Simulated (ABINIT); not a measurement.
Related calculations, starting from MgO (P6_3mc).

```
Mg O
1.0
     3.30779    0.00000    0.00000
    -1.65389    2.86463    0.00000
     0.00000    0.00000    4.98288
Mg O
2 2
Direct
  0.33333 0.66667 0.00216
  0.66667 0.33333 0.50216
  0.33333 0.66667 0.40244
  0.66667 0.33333 0.90244
```

The cell and positions are those that the Materials Project relaxed with its own functionals (PBE, PBE+U or r2SCAN), kept fixed. This is not the form that MgO usually takes at ambient conditions.

One G0W0 run on PBEsol (3×3×4 mesh, 178 bands, screening to 179.6 eV, Godby-Needs plasmon pole) corrected all points of the mesh. The rows give the lowest empty level at some of them and its correction, each set counted from its own valence top. Program: ABINIT 10.8.3.

| k point | PBEsol level (eV) | correction (eV) |
| --- | --- | --- |
| Γ | 3.365 | 2.024 |
| (0.333, 0.000, 0.250) | 6.513 | 2.348 |
| (0.333, 0.333, 0.000) | 8.138 | 2.505 |
| (0.333, 0.333, 0.500) | 8.329 | 2.407 |

**Question.** Fit the values against the PBEsol level by a straight line and predict the withheld point, (0.000, 0.000, 0.500) (PBEsol level = 5.885). How good is the prediction?

Least squares: the means are x = 6.586 and y = 2.321 eV; Σ(x − x̄)(y − ȳ) = 1.389 and Σ(x − x̄)² = 15.83, so the slope is 0.08776.

correction: 1.743 +0.0878 x eV, with an r.m.s. residual of 0.045 eV. It predicts 2.259 eV; the run gave 2.326 eV, a miss of +0.067 eV, 14 % of the range of the series. The form holds roughly.

A rigid shift has slope zero. Here the lowest empty band is stretched by 8.8 %, and over these points the correction spans 0.48 eV.

Limits: not at the basis limit; coarse k mesh.

Wall times in the study that this comes from, which may hold more runs than are used here (ABINIT, PBEsol, MgO, 4 atoms, cutoff 38 Ha), all on 4 MPI ranks of Arm Neoverse V2, shared host:

| run | k-mesh | bands | screening cutoff | frequencies | wall time |
| --- | --- | --- | --- | --- | --- |
| SCF | 6×6×4 | – | – | – | 17 s |
| states at fixed density | 3×3×4 | 186 | – | – | 1.7 min |
| screening | 3×3×4 | 178 | 6.6 Ha | plasmon pole | 53 s |
| G0W0 self-energy | 3×3×4 | 178 | 6.6 Ha | plasmon pole | 5.8 min |

Each time is that of one step. Some steps read the files of earlier runs, which need not all be listed here.

[Paths, hosts, dates, memory and timing lines, banners, echoed tables and standing remarks are left out of the program output.]

[Logs are printed without paths, hosts, clocks, repeated set-up lines and the standing remarks that a program may print on its own settings, such as how far it seeks lower states.]

[Runs of the session that timed out or met a known fault of the program may be left out.]

[Hosts, paths, dates, database ids (printed as entryN), source tags and the programs' standing remarks are cut or masked in the printed files.]

[G0W0 gaps are taken among the corrected bands and points alone; a level outside them can change the order at an edge.]

[Where the unnamed code stands beside ABINIT at settings called matched, ABINIT's density can come from a denser mesh and the files from another edition; pairs whose starting gaps differed by over 0.03 eV were left out, so agreement reads better than it is.]
